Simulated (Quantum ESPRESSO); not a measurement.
# Li2O (Fm-3m): modes at Γ and the response to a field, part 2 of 4

Which modes does Li2O (Fm-3m) have at the zone centre?

Quantum ESPRESSO 7.5; DFT LDA, scalar-relativistic, plane waves, PseudoDojo norm-conserving pseudopotentials.

So far. Step 2 (A probe with smearing): A gap of 4.8 eV opens on this mesh, so the crystal is taken as an insulator; the start stands at -6.4 GPa. Step 4 (Ground state): The cell stands at -0.002 GPa, close enough for phonons.

## Step 5: Zone-centre response

At q = 0 one unit cell holds all displacements; symmetry groups them into irreducible representations that are solved one by one. The response to a field gives ε∞ and the Born charges, which polar modes need.

The input, ph.in:

```
phonons
&INPUTPH
  prefix = 'x'
  outdir = './tmp'
  fildyn = 'g.dyn'
  tr2_ph = 1.0d-18
  epsil  = .true.
/
0.000000000000 0.000000000000 0.000000000000
```

Started as:

```console
> OMP_NUM_THREADS=1 mpirun -n 4 ph.x -nk 4 -in ph.in > ph.out
```

Output:

```text
[banners, grids, parts of the stress and lines that vanish by symmetry left out]
[banner, memory and clock lines left out]
Program PHONON v.7.5

     ./tmp/x.save/

     IMPORTANT: XC functional enforced from input :
     Exchange-correlation= PW
                           (   1   4   0   0   0   0   0)
     Any further DFT definition will be discarded
     Please, verify this is what you really want

     G-vector sticks info

     Reading collected, re-writing distributed wavefunctions in ./tmp/

     Number and degeneracy of irreps per q-point
       N         xq(1)         xq(2)         xq(3)   N irreps
       1   0.000000000   0.000000000   0.000000000       3
        3   3   3

     Calculation of q =    0.0000000   0.0000000   0.0000000

     phonons

     bravais-lattice index     =            2
     lattice parameter (alat)  =       8.4869  a.u.
     unit-cell volume          =     152.8230 (a.u.)^3
     number of atoms/cell      =            3
     number of atomic types    =            2
     kinetic-energy cut-off    =      92.0000  Ry
     charge density cut-off    =     368.0000  Ry
     convergence threshold     =      1.0E-18
     beta                      =       0.7000
     number of iterations used =            4
     Exchange-correlation= PW
                           (   1   4   0   0   0   0   0)

     celldm(1)=    8.48691  celldm(2)=    0.00000  celldm(3)=    0.00000
     celldm(4)=    0.00000  celldm(5)=    0.00000  celldm(6)=    0.00000

     crystal axes: (cart. coord. in units of alat)
               a(1) = ( -0.5000  0.0000  0.5000 )
               a(2) = (  0.0000  0.5000  0.5000 )
               a(3) = ( -0.5000  0.5000  0.0000 )

     reciprocal axes: (cart. coord. in units 2 pi/alat)
               b(1) = ( -1.0000 -1.0000  1.0000 )
               b(2) = (  1.0000  1.0000  1.0000 )
               b(3) = ( -1.0000  1.0000 -1.0000 )

     Atoms inside the unit cell:

     Cartesian axes

     site n.  atom      mass           positions (alat units)
        1  Li      6.9400   tau(    1) = (   -0.75000    0.75000    0.75000  )
        2  Li      6.9400   tau(    2) = (   -0.25000    0.25000    0.25000  )
        3  O      15.9990   tau(    3) = (    0.00000    0.00000    0.00000  )

     Computing dynamical matrix for
                    q = (   0.0000000   0.0000000   0.0000000 )

     49 Sym.Ops. (with q -> -q+G )

     G cutoff =  671.4091  (  18149 G-vectors)     FFT grid: ( 40, 40, 40)
     number of k points=    29
                       cart. coord. in units 2pi/alat
        k(    1) = (   0.0000000   0.0000000   0.0000000), wk =   0.0039062
        k(    2) = (  -0.1250000   0.1250000  -0.1250000), wk =   0.0312500
        k(    3) = (  -0.2500000   0.2500000  -0.2500000), wk =   0.0312500
        [... further k-points left out ...]

     PseudoPot. # 1 for Li read from file:
     ./pseudo/Li.upf
     Pseudo is Norm-conserving, Zval =  3.0
     Using radial grid of 1944 points,  4 beta functions with:
                l(1) =   0
                l(2) =   0
                l(3) =   1
                l(4) =   1

     PseudoPot. # 2 for O  read from file:
     ./pseudo/O.upf
     Pseudo is Norm-conserving + core correction, Zval =  6.0
     Using radial grid of  926 points,  5 beta functions with:
                l(1) =   0
                l(2) =   0
                l(3) =   1
                l(4) =   1
                l(5) =   2

     Mode symmetry, O_h (m-3m)  point group:

     Electric field:
     Dielectric constant
     Born effective charges as d Force / d E

     Atomic displacements:
     There are    3 irreducible representations

     Representation     1      3 modes -  To be done

     Representation     2      3 modes -  To be done

     Representation     3      3 modes -  To be done

     Alpha used in Ewald sum =   2.8000

     Electric Fields Calculation

      iter #   1   av.it.:   5.7
      thresh= 1.000E-02 alpha_mix =  0.700 |ddv_scf|^2 =  1.075E-08

      iter #   2   av.it.:  10.5
      thresh= 1.037E-05 alpha_mix =  0.700 |ddv_scf|^2 =  1.033E-10

      iter #   3   av.it.:  10.8
      thresh= 1.016E-06 alpha_mix =  0.700 |ddv_scf|^2 =  6.865E-12

      iter #   4   av.it.:  10.9
      thresh= 2.620E-07 alpha_mix =  0.700 |ddv_scf|^2 =  1.211E-13

      iter #   5   av.it.:  10.5
      thresh= 3.480E-08 alpha_mix =  0.700 |ddv_scf|^2 =  7.311E-17

      iter #   6   av.it.:  10.7
      thresh= 8.551E-10 alpha_mix =  0.700 |ddv_scf|^2 =  2.097E-19

     End of electric fields calculation

          Dielectric constant in cartesian axis

          (       2.896851353       0.000000000       0.000000000 )
          (       0.000000000       2.896851353      -0.000000000 )
          (       0.000000000      -0.000000000       2.896851353 )

          Effective charges (d Force / dE) in cartesian axis without acoustic sum rule applied (asr)

           atom    1  Li    Mean Z*:        0.88901
      Ex  (        0.88901        0.00000        0.00000 )
      Ey  (        0.00000        0.88901       -0.00000 )
      Ez  (        0.00000       -0.00000        0.88901 )
           atom    2  Li    Mean Z*:        0.88901
      Ex  (        0.88901        0.00000        0.00000 )
      Ey  (        0.00000        0.88901       -0.00000 )
      Ez  (        0.00000       -0.00000        0.88901 )
           atom    3  O     Mean Z*:       -1.77760
      Ex  (       -1.77760        0.00000       -0.00000 )
      Ey  (        0.00000       -1.77760        0.00000 )
      Ez  (       -0.00000        0.00000       -1.77760 )

          Effective charges Sum: Mean:        0.00041
              0.00041        0.00000        0.00000
              0.00000        0.00041        0.00000
             -0.00000        0.00000        0.00041

          Effective charges (d Force / dE) in cartesian axis with asr applied:
           atom    1  Li    Mean Z*:        0.88887
      E*x (        0.88887       -0.00000        0.00000 )
      E*y (       -0.00000        0.88887       -0.00000 )
      E*z (        0.00000       -0.00000        0.88887 )
           atom    2  Li    Mean Z*:        0.88887
      E*x (        0.88887       -0.00000        0.00000 )
      E*y (       -0.00000        0.88887       -0.00000 )
      E*z (        0.00000       -0.00000        0.88887 )
           atom    3  O     Mean Z*:       -1.77774
      E*x (       -1.77774        0.00000       -0.00000 )
      E*y (        0.00000       -1.77774        0.00000 )
      E*z (       -0.00000        0.00000       -1.77774 )

     Representation #   1 modes #   1   2   3

     Self-consistent Calculation

      iter #   1   av.it.:   5.5
      thresh= 1.000E-02 alpha_mix =  0.700 |ddv_scf|^2 =  1.526E-07

      iter #   2   av.it.:  10.6
      thresh= 3.907E-05 alpha_mix =  0.700 |ddv_scf|^2 =  3.512E-09

      iter #   3   av.it.:  10.8
      thresh= 5.926E-06 alpha_mix =  0.700 |ddv_scf|^2 =  7.958E-12

      iter #   4   av.it.:  11.0
      thresh= 2.821E-07 alpha_mix =  0.700 |ddv_scf|^2 =  2.123E-14

      iter #   5   av.it.:  10.6
      thresh= 1.457E-08 alpha_mix =  0.700 |ddv_scf|^2 =  2.324E-16

      iter #   6   av.it.:  10.6
      thresh= 1.524E-09 alpha_mix =  0.700 |ddv_scf|^2 =  3.767E-18

      iter #   7   av.it.:  11.4
      thresh= 1.941E-10 alpha_mix =  0.700 |ddv_scf|^2 =  2.269E-21

     End of self-consistent calculation

     Convergence has been achieved

     Representation #   2 modes #   4   5   6

     Self-consistent Calculation

      iter #   1   av.it.:   6.7
      thresh= 1.000E-02 alpha_mix =  0.700 |ddv_scf|^2 =  7.544E-07

[...]
End of self-consistent calculation

     Convergence has been achieved

     Representation #   3 modes #   7   8   9

     Self-consistent Calculation

      iter #   1   av.it.:   5.3
      thresh= 1.000E-02 alpha_mix =  0.700 |ddv_scf|^2 =  8.867E-08

      iter #   2   av.it.:  10.7
      thresh= 2.978E-05 alpha_mix =  0.700 |ddv_scf|^2 =  3.003E-09

      iter #   3   av.it.:  11.0
      thresh= 5.480E-06 alpha_mix =  0.700 |ddv_scf|^2 =  1.025E-11

      iter #   4   av.it.:  11.3
      thresh= 3.202E-07 alpha_mix =  0.700 |ddv_scf|^2 =  2.346E-13

      iter #   5   av.it.:  10.9
      thresh= 4.844E-08 alpha_mix =  0.700 |ddv_scf|^2 =  1.771E-15

      iter #   6   av.it.:  11.3
      thresh= 4.208E-09 alpha_mix =  0.700 |ddv_scf|^2 =  5.031E-18

      iter #   7   av.it.:  11.3
      thresh= 2.243E-10 alpha_mix =  0.700 |ddv_scf|^2 =  2.897E-19

     End of self-consistent calculation

     Convergence has been achieved

     Number of q in the star =    1
     List of q in the star:
          1   0.000000000   0.000000000   0.000000000

          Dielectric constant in cartesian axis

          (       2.896851353       0.000000000       0.000000000 )
          (       0.000000000       2.896851353      -0.000000000 )
          (       0.000000000      -0.000000000       2.896851353 )

          Effective charges (d Force / dE) in cartesian axis without acoustic sum rule applied (asr)

           atom    1  Li    Mean Z*:        0.88901
      Ex  (        0.88901        0.00000        0.00000 )
      Ey  (        0.00000        0.88901       -0.00000 )
      Ez  (        0.00000       -0.00000        0.88901 )
           atom    2  Li    Mean Z*:        0.88901
      Ex  (        0.88901        0.00000        0.00000 )
      Ey  (        0.00000        0.88901       -0.00000 )
      Ez  (        0.00000       -0.00000        0.88901 )
           atom    3  O     Mean Z*:       -1.77760
      Ex  (       -1.77760        0.00000       -0.00000 )
      Ey  (        0.00000       -1.77760        0.00000 )
      Ez  (       -0.00000        0.00000       -1.77760 )

          Effective charges Sum: Mean:        0.00041
              0.00041        0.00000        0.00000
              0.00000        0.00041        0.00000
             -0.00000        0.00000        0.00041

          Effective charges (d Force / dE) in cartesian axis with asr applied:
           atom    1  Li    Mean Z*:        0.88887
      E*x (        0.88887       -0.00000        0.00000 )
      E*y (       -0.00000        0.88887       -0.00000 )
      E*z (        0.00000       -0.00000        0.88887 )
           atom    2  Li    Mean Z*:        0.88887
      E*x (        0.88887       -0.00000        0.00000 )
      E*y (       -0.00000        0.88887       -0.00000 )
      E*z (        0.00000       -0.00000        0.88887 )
           atom    3  O     Mean Z*:       -1.77774
      E*x (       -1.77774        0.00000       -0.00000 )
      E*y (        0.00000       -1.77774        0.00000 )
      E*z (       -0.00000        0.00000       -1.77774 )

     Diagonalizing the dynamical matrix

     q = (    0.000000000   0.000000000   0.000000000 )

 **************************************************************************
     freq (    1) =      -0.026221 [THz] =      -0.874630 [cm-1]
     freq (    2) =      -0.026221 [THz] =      -0.874630 [cm-1]
     freq (    3) =      -0.026221 [THz] =      -0.874630 [cm-1]
     freq (    4) =      14.421766 [THz] =     481.058332 [cm-1]
     freq (    5) =      14.421766 [THz] =     481.058332 [cm-1]
     freq (    6) =      14.421766 [THz] =     481.058332 [cm-1]
     freq (    7) =      16.873052 [THz] =     562.824440 [cm-1]
     freq (    8) =      16.873052 [THz] =     562.824440 [cm-1]
     freq (    9) =      16.873052 [THz] =     562.824440 [cm-1]
 **************************************************************************

     Mode symmetry, O_h (m-3m)  point group:

     freq (   1-   3) =         -0.9  [cm-1]   --> T_1u G_15  G_4- I
     freq (   4-   6) =        481.1  [cm-1]   --> T_1u G_15  G_4- I
     freq (   7-   9) =        562.8  [cm-1]   --> T_2g G_25' G_5+ R
```

Run time: 33 s. Hardware: 4 MPI ranks of Intel Xeon 6975P-C (Granite Rapids), shared host; 2.2 min of CPU time.

This step gave:

```yaml
miss_of_the_charge_sum_rule: 4.20e-4 e
largest_acoustic_frequency_at_the_zone_centre_before_the_sum_rule: -0.87 cm⁻¹
highest_optical_zone_centre_mode_no_lo_to_term: 562.8 cm⁻¹
lowest_optical_zone_centre_mode: 481.1 cm⁻¹
mean_high_frequency_dielectric_constant: 2.897
largest_born_charge_in_size_third_of_the_trace: 1.778 e
```

Born charge (rows field, columns displacement), before the sum rule (e), principal values of the symmetric part by kind of site:

```csv
atom,atoms with these values,low,middle,high,mean
Li1,2,0.89,0.89,0.89,0.89
O3,1,-1.78,-1.78,-1.78,-1.78
```

In full for O3:

```
-1.78  0.00  0.00
 0.00 -1.78  0.00
 0.00  0.00 -1.78
```

High-frequency dielectric tensor:

```
2.90 0.00 0.00
0.00 2.90 0.00
0.00 0.00 2.90
```

The acoustic modes at Γ come out as far as 0.9 cm⁻¹ from zero, where they should vanish, a small numerical error; the Born charges miss their sum rule by 4.2e-4 e, which is good.

## Step 6: Modes with the sum rule

A rigid shift of the crystal must cost nothing, but grids and finite bases break this; the acoustic sum rule is imposed before the matrix is diagonalised again. With Born charges the intensities follow, and the static dielectric tensor.

The input, dynmat.in:

```
&INPUT
  fildyn = 'g.dyn'
  asr    = 'simple'
  fileig = 'dynmat.eig'
  lperm  = .true.
/
```

Started as:

```console
> dynmat.x -in dynmat.in > dynmat.out
```

Output:

```text
[banner, memory and clock lines left out]
Program DYNMAT v.7.5

     Reading Dynamical Matrix from file g.dyn
     ...Force constants read
     ...epsilon and Z* read
     A direction for q was not specified:TO-LO splitting will be absent

     Polarizability (A^3 units)
     multiply by 0.612639 for Clausius-Mossotti correction
         3.418342    0.000000    0.000000
         0.000000    3.418342   -0.000000
         0.000000   -0.000000    3.418342

     IR activities are in (D/A)^2/amu units

# mode   [cm-1]    [THz]      IR
    1     -0.00   -0.0000    0.0000
    2     -0.00   -0.0000    0.0000
    3     -0.00   -0.0000    0.0000
    4    481.06   14.4217    9.8104
    5    481.06   14.4217    9.8104
    6    481.06   14.4217    9.8104
    7    562.81   16.8726    0.0000
    8    562.81   16.8726    0.0000
    9    562.81   16.8726    0.0000

Electronic dielectric permittivity tensor (relative, adimensional)
         2.896851    0.000000    0.000000
         0.000000    2.896851   -0.000000
         0.000000   -0.000000    2.896851

 ... with zone-center polar mode contributions
         6.889446    0.000000    0.000000
         0.000000    6.889446   -0.000000
         0.000000   -0.000000    6.889446

[end of the log left out, with the tail of the file of modes that dynmat.x writes under the same name]
```

Run time: 0.64 s. Hardware: 1 thread.

This step gave:

| Quantity | Value |
| --- | --- |
| mean static dielectric constant | 6.889 |

Unit eigenvectors of the mass-weighted matrix after the sum rule; no LO-TO term. The modes at Γ (shares of kinetic energy by element, %):

```csv
mode,frequency (cm⁻¹),symmetry,Li %,O %
1,0.0,acoustic,46,54
2,0.0,acoustic,46,54
3,0.0,acoustic,46,54
4,481.1,T1u,54,46
5,481.1,T1u,54,46
6,481.1,T1u,54,46
7,562.8,T2g,100,0
8,562.8,T2g,100,0
9,562.8,T2g,100,0
```

Displacements in mode 4 (481.1 cm⁻¹), the largest set to 1:
```
Li1  0.00 -1.00  0.29
Li2  0.00 -1.00  0.29
O3   0.00  0.87 -0.25
```

Displacements in mode 9 (562.8 cm⁻¹), the largest set to 1:
```
Li1  0.00  1.00  0.43
Li2  0.00 -1.00 -0.43
O3   0.00  0.00  0.00
```

Degenerate modes summed, no LO-TO term. Lines of the infrared spectrum (strongest = 100):

```csv
position (cm⁻¹),lines merged,label,"IR intensity, relative"
481,3,T1u,100
563,3,T2g,0.0
```

Static dielectric tensor (ions relaxed, fixed cell):

```
6.89 0.00 0.00
0.00 6.89 0.00
0.00 0.00 6.89
```

The rule moves no optical mode by more than 0.1 cm⁻¹.

## Step 7: The LO-TO splitting (1 0 0)

A longitudinal polar mode sets up a macroscopic field that stiffens it; the term hangs on the direction from which q goes to zero.

The input, dynmat.in:

```
&INPUT
  fildyn = 'g.dyn'
  asr    = 'simple'
  fileig = 'dynmat.eig'
  q(1)   = 1.0
  q(2)   = 0.0
  q(3)   = 0.0
/
```

Started as:

```console
> dynmat.x -in dynmat.in > dynmat.out
```

Output:

```text
[banner, memory and clock lines left out]
Program DYNMAT v.7.5

     Reading Dynamical Matrix from file g.dyn
     ...Force constants read
     ...epsilon and Z* read

     Polarizability (A^3 units)
     multiply by 0.612639 for Clausius-Mossotti correction
         3.418342    0.000000    0.000000
         0.000000    3.418342   -0.000000
         0.000000   -0.000000    3.418342

     IR activities are in (D/A)^2/amu units

# mode   [cm-1]    [THz]      IR
    1     -0.00   -0.0000    0.0000
    2     -0.00   -0.0000    0.0000
    3      0.00    0.0000    0.0000
    4    481.06   14.4217    9.8104
    5    481.06   14.4217    9.8104
    6    562.81   16.8726    0.0000
    7    562.81   16.8726    0.0000
    8    562.81   16.8726    0.0000
    9    741.87   22.2406    9.8104

[end of the log left out, with the tail of the file of modes that dynmat.x writes under the same name]
```

The job ended after 0.62 s (1 thread).

Numbers from this step:

```yaml
highest_mode_moved_by_the_lo_to_term: 741.9 cm⁻¹
```

Zone-centre frequencies as printed; negative means imaginary. Modes:

```csv
mode,frequency (cm⁻¹)
1,0
2,0
3,0
4,481.1
5,481.1
6,562.8
7,562.8
8,562.8
9,741.9
```

The field moves one mode, from 481 to 742 cm⁻¹; the others stay.

## Step 8: Self-consistent run for the response, volume × 0.94

Bonds stiffen under compression, so frequencies follow the volume; the atoms are not relaxed anew.

The input, scf.in:

```
&CONTROL
  calculation = 'scf'
  prefix      = 'x'
  outdir      = './tmp'
  pseudo_dir  = './pseudo'
  tprnfor     = .true.
  tstress     = .true.
/
&SYSTEM
  ibrav       = 2
  celldm(1)   = 8.31365861
  nat         = 3
  ntyp        = 2
  ecutwfc     = 92.0
  occupations = 'fixed'
  nbnd        = 8
/
&ELECTRONS
  conv_thr         = 1.0d-12
  mixing_beta      = 0.7
  electron_maxstep = 100
/
ATOMIC_SPECIES
 Li      6.9400  Li.upf
 O      15.9990  O.upf
ATOMIC_POSITIONS crystal
 Li     0.750000000   0.750000000   0.750000000
 Li     0.250000000   0.250000000   0.250000000
 O      0.000000000   0.000000000   0.000000000
K_POINTS automatic
 8 8 8 0 0 0
```

Started as:

```console
> OMP_NUM_THREADS=1 mpirun -n 4 pw.x -nk 4 -in scf.in > scf.out
```

Output:

```text
[banners, grids, parts of the stress and lines that vanish by symmetry left out]
[banner, memory and clock lines left out]
Program PWSCF v.7.5

[...]
kinetic-energy cutoff     =      92.0000  Ry
     charge density cutoff     =     368.0000  Ry
     scf convergence threshold =      1.0E-12
[...]
Exchange-correlation= SLA  PW   NOGX NOGC
                           (   1   4   0   0   0   0   0)
[...]
48 Sym. Ops., with inversion, found
[...]
number of k points=    29
[...]
End of self-consistent calculation
[...]
highest occupied, lowest unoccupied level (ev):     3.4904    8.5845
!    total energy              =     -61.75212211 Ry
[...]
convergence has been achieved in  11 iterations
[...]
atom    1 type  1   force =     0.00000000    0.00000000   -0.00000000
     atom    2 type  1   force =    -0.00000000   -0.00000000    0.00000000
     atom    3 type  2   force =     0.00000000    0.00000000    0.00000000
     Total force =     0.000000     Total SCF correction =     0.000000
[...]
total   stress  (Ry/bohr**3)                   (kbar)     P=       65.90
[...]
XML data file, charge density, pseudopotentials, collected wavefunctions
```

The job ended after 2.6 s (4 MPI ranks).

Read from the output:

```
volume per atom   : 7.096 Å³
pressure          : 6.590 GPa
gap on the k-mesh : 5.094 eV
```

[end of part 2 of 4]

[Host names and launcher messages were left out of these logs when they were recorded.]

[Logs are printed without paths, hosts, clocks, repeated set-up lines and the standing remarks that a program may print on its own settings, such as how far it seeks lower states.]

[Hosts, paths, dates, database ids (printed as entryN), source tags and the programs' standing remarks are cut or masked in the printed files.]
